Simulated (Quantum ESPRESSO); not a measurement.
Records of electronic-structure calculations. Some values are withheld and marked by numbers in brackets.

CaF2 (Fluorite): zone-centre phonons. It takes space group Fm-3m (No. 225, cubic). Conventional cell: a = 5.320 Å, b = 5.320 Å, c = 5.320 Å, α = 90.00°, β = 90.00°, γ = 90.00°. Ca has 8 F at 2.30 Å nearest. F has 4 Ca at 2.30 Å nearest. Farther neighbours and most contacts between anions are not listed. The calculation used DFT LDA, scalar-relativistic, plane waves, PseudoDojo norm-conserving pseudopotentials in Quantum ESPRESSO 7.5, with cutoff 84 Ry, 6×6×6 k-mesh, fixed occupations, response threshold 1.00e-18, field response on, q point (0, 0, 0) in one of its runs. The space group after relaxation is Fm-3m and the volume per atom is 12.6 Å³. The gap on the k-mesh is 7.43 eV. The highest optical zone-centre mode (no LO-TO term) is 339.6 cm⁻¹ and the lowest optical zone-centre mode is 278.8 cm⁻¹. The highest mode moved by the LO-TO term is [1] and the mean high-frequency dielectric constant is 2.36. The largest Born charge in size (third of the trace) is 2.38 e. The mean static dielectric constant is 7.25. The imaginary optical modes at the zone centre (no q mesh in this session) are none. Left out of this account: PBE with PseudoDojo NC, since it is gradient-corrected and no frozen-mode check or second program bears its response out; PBEsol with PseudoDojo NC, since it is gradient-corrected and no frozen-mode check or second program bears its response out. What is said of the levels holds for those shown. These are harmonic frequencies at zero temperature: anharmonic shifts and linewidths and thermal expansion are left out.

Fill in the bracketed values.

[1] highest mode moved by the LO-TO term (CaF2 (Fluorite)): 488.4 cm⁻¹. Along the directions run, the highest mode that the macroscopic field moves lies at 488 cm⁻¹.

Wall times in the study that this comes from, which may hold more runs than are used here (LDA, CaF2, 3 atoms, k-mesh 6×6×6), on shared hosts:

| program | run | cutoff | hardware | runs | wall time |
| --- | --- | --- | --- | --- | --- |
| Quantum ESPRESSO's pw.x | SCF | 84 Ry | 4 MPI ranks of Intel Xeon 6975P-C (Granite Rapids) | 2 | 3.1 to 4.1 s each |
| Quantum ESPRESSO's pw.x | cell relaxation | 101 Ry | 4 MPI ranks of Intel Xeon 6975P-C (Granite Rapids) | 1 | 17 s |
| Quantum ESPRESSO's ph.x | phonons by linear response | 84 Ry | 4 MPI ranks of Intel Xeon 6975P-C (Granite Rapids) | 1 | 69 s |
| Quantum ESPRESSO's dynmat.x | zone-centre modes, IR and Raman | 84 Ry | 1 thread of Intel Xeon 6975P-C (Granite Rapids) | 2 | 0.66 to 0.71 s each |

Each time is that of one step. Some steps read the files of earlier runs, which need not all be listed here.

[Hosts, paths, dates, database ids (printed as entryN), source tags and the programs' standing remarks are cut or masked in the printed files.]
